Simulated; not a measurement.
## Quasi-harmonic thermodynamics of ZnAu (Pm-3m)

Wanted: α(T), C_P(T) and B(T) of ZnAu in the quasi-harmonic approximation.

Program: an electronic-structure code. Level of theory: DFT PBE, scalar-relativistic, plane waves, PAW. Results are calculated unless marked as measured.

Most raw output is cut from this account.

**1. The starting structure**

It takes space group Pm-3m (No. 221, cubic). The conventional cell has a = 3.147 Å, b = 3.147 Å, c = 3.147 Å, α = 90.00°, β = 90.00°, γ = 90.00°. Zn has 8 Au at 2.73 Å nearest. Au has 8 Zn at 2.73 Å nearest. Farther neighbours are not listed.

**2. Probe on a coarse mesh**

Before spending time, one coarse run tells the gap and the pressure of the starting cell.

Contents of input.yaml:

```yaml
crystal:
  lattice:
    - [3.147, 0.0, 0.0]
    - [0.0, 3.147, 0.0]
    - [0.0, 0.0, 3.147]
  atoms:
    - { symbol: Zn, position: [0.5, 0.5, 0.5] }
    - { symbol: Au, position: [0.0, 0.0, 0.0] }
kpoints:
  mp_grid: { grid: [6, 6, 6] }
hamiltonian:
  xc: pbe
scf:
  occupations: { method: gaussian, width: 0.1 }
output:
  forces: true
  stress: true
  eigenvalues: true
```

Started as:

```bash
> dft run input.yaml --threads 4 --pin off --max-ram 8192MiB --backend cpu --events-out ev --progress --plain --runs-dir out
```

Elapsed: 0.41 s, on 4 threads of Arm Neoverse V1, shared host; peak memory 0.32 GiB.

Numbers from this step:

| Item | Value |
| --- | --- |
| pressure | 5.008 GPa |
| volume per atom | 15.58 Å³ |
| gap on the k-mesh | 0 eV |

The start is under 5.0 GPa at this level and looks like a metal on this mesh.

**3. Relaxation**

Phonons are second derivatives about a minimum, so cell and atoms are relaxed first, inside the symmetry of the start.

input.yaml, the sections that differ from step 2:

```yaml
kpoints:
  mp_grid: { grid: [14, 14, 14] }
output:
  forces: true
  stress: true
  eigenvalues: true
  write_density: true
  write_potential: true
  elf: true
  volumetric_format: npy
relax:
  adjacent_minimum: "off"
  f_tol: 0.005
  max_steps: 80
  cell: { stress_tol: 0.05 }
# crystal, hamiltonian, scf: as in step 2
```

Run time: 6.8 s. Hardware: 4 threads; peak memory 0.42 GiB.

Step by step:

```csv
step,energy less that of the first step (eV),largest force component (eV/Å),pressure (GPa),volume (Å³)
1,0.0000,0.0000,4.83,31.17
2,-0.0126,0.0000,-1.95,32.94
3,-0.0165,0.0000,-0.17,32.41
4,-0.0165,0.0000,0.00,32.36
5*,-0.0172,0.0000,-0.01,32.36
```

Relaxation steps marked * repeat the geometry before them on a plane-wave basis chosen anew for their cell, so energy and pressure can jump there.

Forces are held to the 48 operations that the run works with; a distortion that breaks them can't arise in this run.

```csv
"conventional cell, symmetrised",before,after,change
a (Å),3.147,3.187,+1.3 %
b (Å),3.147,3.187,+1.3 %
c (Å),3.147,3.187,+1.3 %
volume (Å³/atom),15.58,16.18,+3.8 %
```

Final coordinates:

```
Zn Au
1.0
     3.18670    0.00000    0.00000
     0.00000    3.18670    0.00000
     0.00000    0.00000    3.18670
Zn Au
1 1
Direct
  0.50000 0.50000 0.50000
  0.00000 0.00000 0.00000
```

This step gave:

```
pressure        : -0.01122 GPa
volume per atom : 16.18 Å³
```

Valence density in the ac plane at fractional y = 0.500, with atoms of Zn within 0.2 Å of it. It is the smooth field of the valence electrons, not physical close to the nuclei.

Ten steps, logarithmic in the rise over the least value, from '_' (0 e/Å³) to '@' (46 e/Å³):
```
________________________________
________________________________
________________________________
____________..........__________
__________..::------::..________
________..::==++**++==::..______
________..--++%%@@%%++--..______
________..--**@@@@@@**--..______
________..--++%%@@%%++--..______
________..::==++**++==::..______
__________..::------::..________
____________..........__________
________________________________
________________________________
________________________________
________________________________
```
Columns run along a (3.2 Å), rows up along c (3.2 Å). Atoms in or near the plane, at fractional coordinates: Zn at (0.50, 0.50).

Electrostatic potential energy in the ac plane at fractional y = 0.500, with atoms of Zn within 0.2 Å of it. With pseudopotentials it is smooth inside the atoms' cores, unlike the true potential.

Ten even steps from '_' (-30 eV) to '@' (18 eV):
```
@@@@@@@@@@@@@@@@@@@@@@@@@@@@@@@@
@@@@@@@@@@@@@@@@@@@@@@@@@@@@@@@@
@@@@@@@@@@@@%%%%%%%%%%@@@@@@@@@@
@@@@@@@@@@%%**++++++**%%@@@@@@@@
@@@@@@@@%%++==--::--==++%%@@@@@@
@@@@@@%%**==::......::==**%%@@@@
@@@@@@%%++--..______..--++%%@@@@
@@@@@@%%++::..______..::++%%@@@@
@@@@@@%%++--..______..--++%%@@@@
@@@@@@%%**==::......::==**%%@@@@
@@@@@@@@%%++==--::--==++%%@@@@@@
@@@@@@@@@@%%**++++++**%%@@@@@@@@
@@@@@@@@@@@@%%%%%%%%%%@@@@@@@@@@
@@@@@@@@@@@@@@@@@@@@@@@@@@@@@@@@
@@@@@@@@@@@@@@@@@@@@@@@@@@@@@@@@
@@@@@@@@@@@@@@@@@@@@@@@@@@@@@@@@
```
Columns run along a (3.2 Å; values clipped at the 3rd and 97th percentile), rows up along c (3.2 Å). Atoms in or near the plane, at fractional coordinates: Zn at (0.50, 0.50).

ELF in the ac plane at fractional y = 0.500, with atoms of Zn within 0.2 Å of it. It is the smooth field of the valence electrons, not physical close to the nuclei.

Ten even steps from '0' (0.00) to '9' (0.23):
```
8889999888999988
8899998777899998
9999977777779999
9999777777777999
9997775333577799
9987752000257789
8877730000037778
8877730000037778
8877730000037778
9987752000257789
9997775333577799
9999777777777999
9999977777779999
8899998777899998
8889999888999988
8889999888999988
```
Columns run along a (3.2 Å), rows up along c (3.2 Å). Atoms in or near the plane, at fractional coordinates: Zn at (0.50, 0.50).

The relaxation ends with a pressure of -0.01 GPa.

**4. Tight relaxation**

The thresholds are tightened for a last relaxation ahead of the phonons, and where mesh or smearing change with them the cell follows.

Contents of input.yaml:

```yaml
crystal:
  lattice:
    - [3.186696917, 0.0, 0.0]
    - [0.0, 3.186696917, 0.0]
    - [0.0, 0.0, 3.186696917]
  atoms:
    - { symbol: Zn, position: [0.5, 0.5, 0.5] }
    - { symbol: Au, position: [0.0, 0.0, 0.0] }
kpoints:
  mp_grid: { grid: [16, 16, 16] }
hamiltonian:
  xc: pbe
scf:
  occupations: { method: methfessel_paxton, width: 0.2 }
output:
  forces: true
  stress: true
  eigenvalues: true
relax:
  adjacent_minimum: "off"
  f_tol: 0.001
  max_steps: 60
  cell: { stress_tol: 0.01 }
```

Run time: 6.3 s. Hardware: 4 threads; peak memory 0.44 GiB.

Little changed from the start: no atom moved by 0.005 Å and no cell edge by 0.1 %.

Numbers from this step:

```
pressure        : 2.95e-4 GPa
volume per atom : 16.17 Å³
```

The residual pressure is 3.0e-4 GPa, small enough for phonons.

**5. Phonons on strained cells**

Thermal expansion follows from how the free energy of the vibrations (and of the electrons in a metal) changes with strain, so the program makes strained cells, their phonons and a fit in one run.

input.yaml, the sections that differ from step 4:

```yaml
crystal:
  lattice:
    - [3.1861760015, 0.0, 0.0]
    - [0.0, 3.1861760015, 0.0]
    - [0.0, 0.0, 3.1861760015]
  atoms:
    - { symbol: Zn, position: [0.5, 0.5, 0.5] }
    - { symbol: Au, position: [0.0, 0.0, 0.0] }
output:
  eigenvalues: true
phonons:
  method: dfpt
  qmesh: [2, 2, 2]
  temperatures: { t_max: 850.0, t_step: 50 }
  thermal_expansion: {}
# kpoints, hamiltonian, scf: as in step 4
# relax: removed
```

Wall time 20 min (4 threads); peak memory 1.7 GiB.

Numbers from this step:

```yaml
pressure: -0.01252 GPa
volume_expansion_coefficient_at_298_k: 123.7 1e-6/K
c_p_at_298_k: 28.50 J/mol-atom/K
entropy_at_298_k: 52.24 J/mol-atom/K
isothermal_bulk_modulus_at_298_k: 83.14 GPa
grueneisen_parameter_at_298_k: 4.175
volume_at_298_k: 16.65 Å³/atom
principal_linear_expansion_coefficients_at_298_k: 41.22, 41.22, 41.22 1e-6/K
```

Strained cells of the study; zero-point energy where phonons were solved; the pressures are stresses at a fixed cutoff and can carry an offset from the finite basis. Expansion cells, by row:

```csv
cell,|a| (Å),|b| (Å),|c| (Å),V (Å³/atom),E - E_lowest (meV/atom),"pressure, compression positive (GPa)",gap (eV),zero-point energy (meV/atom)
1,3.186,3.186,3.186,16.17,0,-0.047,-,-
2,3.212,3.212,3.212,16.56,3.295,-2.653,-,-
3,3.161,3.161,3.161,15.79,3.429,2.929,-,-
4,3.186,3.186,3.186,16.18,0.001,-0.075,-,17.23
5,3.202,3.202,3.202,16.42,1.353,-1.745,-,16.39
6,3.211,3.211,3.211,16.55,3.123,-2.587,-,15.93
7,3.236,3.236,3.236,16.94,11.98,-4.786,-,14.62
8,3.261,3.261,3.261,17.33,26.1,-6.699,-,13.28
9,3.286,3.286,3.286,17.74,45.03,-8.348,-,11.89
10,3.311,3.311,3.311,18.15,68.34,-9.755,-,10.34
11,3.155,3.155,3.155,15.7,5.329,3.709,-,-
12,3.171,3.171,3.171,15.94,1.278,1.74,-,-
13,3.338,3.338,3.338,18.59,96.73,-10.98,-,-
```

Quasi-harmonic; a, b, c are the run's own cell vectors. Expansion, by row:

```csv
T (K),a (Å),b (Å),c (Å),alpha (deg),beta (deg),gamma (deg),cell volume (Å³/cell),alpha_a (1e-6/K),alpha_b (1e-6/K),alpha_c (1e-6/K),alpha_V (1e-6/K),C_P (J/mol-atom/K),C_V (J/mol-atom/K),S (J/mol-atom/K),B_T (GPa),B_S (GPa),Grueneisen,extrapolation,fit error (1e-6/K)
0,3.191,3.191,3.191,90,90,90,32.5,0,0,0,0,0,0,0,114.2,114.2,-,0,0
50,3.193,3.193,3.193,90,90,90,32.54,18.29,18.29,18.29,54.87,14.93,14.76,11.77,112.3,113.6,4.092,0,0.23
100,3.196,3.196,3.196,90,90,90,32.65,25.9,25.9,25.9,77.69,21.93,21.29,24.73,108.2,111.5,3.884,0,3.43
150,3.201,3.201,3.201,90,90,90,32.79,29.61,29.61,29.61,88.82,24.48,23.27,34.17,103.3,108.6,3.891,0,5.43
200,3.206,3.206,3.206,90,90,90,32.95,32.81,32.81,32.81,98.43,25.94,24.07,41.42,97.47,105,3.954,0,5.25
250,3.211,3.211,3.211,90,90,90,33.12,36.52,36.52,36.52,109.5,27.18,24.47,47.34,90.71,100.8,4.05,0,1.74
298.1,3.217,3.217,3.217,90,90,90,33.3,41.22,41.22,41.22,123.7,28.5,24.7,52.24,83.15,95.94,4.175,0,8.02
300,3.218,3.218,3.218,90,90,90,33.31,41.43,41.43,41.43,124.3,28.55,24.7,52.42,82.83,95.74,4.18,0,8.55
350,3.225,3.225,3.225,90,90,90,33.53,48.63,48.63,48.63,145.9,30.39,24.86,56.95,73.49,89.84,4.356,0,30.66
400,3.233,3.233,3.233,90,90,90,33.81,60.56,60.56,60.56,181.7,33.32,24.97,61.18,62.12,82.9,4.601,0,75.82
450,3.245,3.245,3.245,90,90,90,34.17,85.24,85.24,85.24,255.7,39.42,25.06,65.4,47.42,74.58,4.979,0,78.2
500,3.265,3.265,3.265,90,90,90,34.79,188.5,188.5,188.5,565.4,66.03,25.14,70.46,24.42,64.14,5.753,0.05,890094
```

Table of expansion coefficient by temperature; values in 1e-6/K:

```csv
temperature (K),volume,principal 1
0,0,0
50,54.9,18.3
100,77.7,25.9
150,88.8,29.6
200,98.4,32.8
250,110,36.5
298,124,41.2
300,124,41.4
350,146,48.6
400,182,60.6
450,256,85.2
500,565,188
```

At 298 K the volume expansion is 124 × 10⁻⁶/K and B_T is 83.1 GPa. The q-mesh is coarse, so this is a first estimate. The program raised the cutoff to 487.2 eV by itself: with no cutoff typed, the study takes about 1.16 times the default for its relaxations and scales it with the volume for the phonons.

**6. Phonons on strained cells, q-mesh 4×4×4**

input.yaml, as its differences from that of step 5:

```diff
@@ -18,3 +18,3 @@
   method: dfpt
-  qmesh: [2, 2, 2]
+  qmesh: [4, 4, 4]
   temperatures: { t_max: 850.0, t_step: 50 }
```

It took 34 min on 4 threads; peak memory 4.1 GiB.

The run ended with an error.

The program's message: “the interpolated modes of cell 4 fall to -1.9 cm⁻¹: type a larger phonons.supercell or phonons.qmesh, or a denser kpoints.mp_grid in a new run”

**7. Summary of results**

```json
{
 "settings of these figures": "PBE, 487.2 eV, k 16×16×16, q 2×2×2",
 "volume expansion coefficient at 298 K": "123.7 1e-6/K",
 "C_P at 298 K": "28.50 J/mol-atom/K",
 "entropy at 298 K": "52.24 J/mol-atom/K",
 "isothermal bulk modulus at 298 K": "83.14 GPa",
 "Grüneisen parameter at 298 K": "4.175",
 "volume at 298 K": "16.65 Å³/atom",
 "principal linear expansion coefficients at 298 K": "41.22, 41.22, 41.22 1e-6/K"
}
```

What this shows: Near room temperature ZnAu expands by 124 × 10⁻⁶/K in volume by PBE, with C_P = 28.5 J/(mol K) per mole of atoms and B_T = 83.1 GPa. At some temperatures (first at 100 K) the program's own estimate of the fit error is large against the linear coefficients, so those rows are unreliable. The q-mesh is coarse, and the expansion can converge slowly with it. Between 298.15 and 500 K the bulk modulus falls by 71 % and the Grüneisen parameter grows; in this range the quasi-harmonic approximation, which lacks anharmonicity at fixed volume, tends to overshoot. C_P at room temperature is 114 % of the classical 3R an atom; C_V is 99 %, and the rest is expansion work. In this metal the study includes the electrons' free energy, which adds a term that grows with temperature, so the heat capacities need not level off at 3R. Above 500 K the study finds no volume of rest, and gives nothing there: the quasi-harmonic free energy has lost its minimum, and the figures just below are already near that breakdown. The log notes that a few bands missed the eigensolver's threshold in the phonon runs. The study on the 4×4×4 q-mesh stopped because modes went imaginary in one of its cells, a sign that the phase is near an instability or that the meshes are too coarse for it.

[Logs are printed without paths, hosts, clocks, repeated set-up lines and the standing remarks that a program may print on its own settings, such as how far it seeks lower states.]

[Hosts, paths, dates, database ids (printed as entryN), source tags and the programs' standing remarks are cut or masked in the printed files.]

[A step with changed settings may run another functional than the one named; its input shows which.]

[Pressures of single members of a volume series are the stress at the run's cutoff; with an incomplete basis they can lie off −dE/dV of the same runs, and they are not shown converged.]
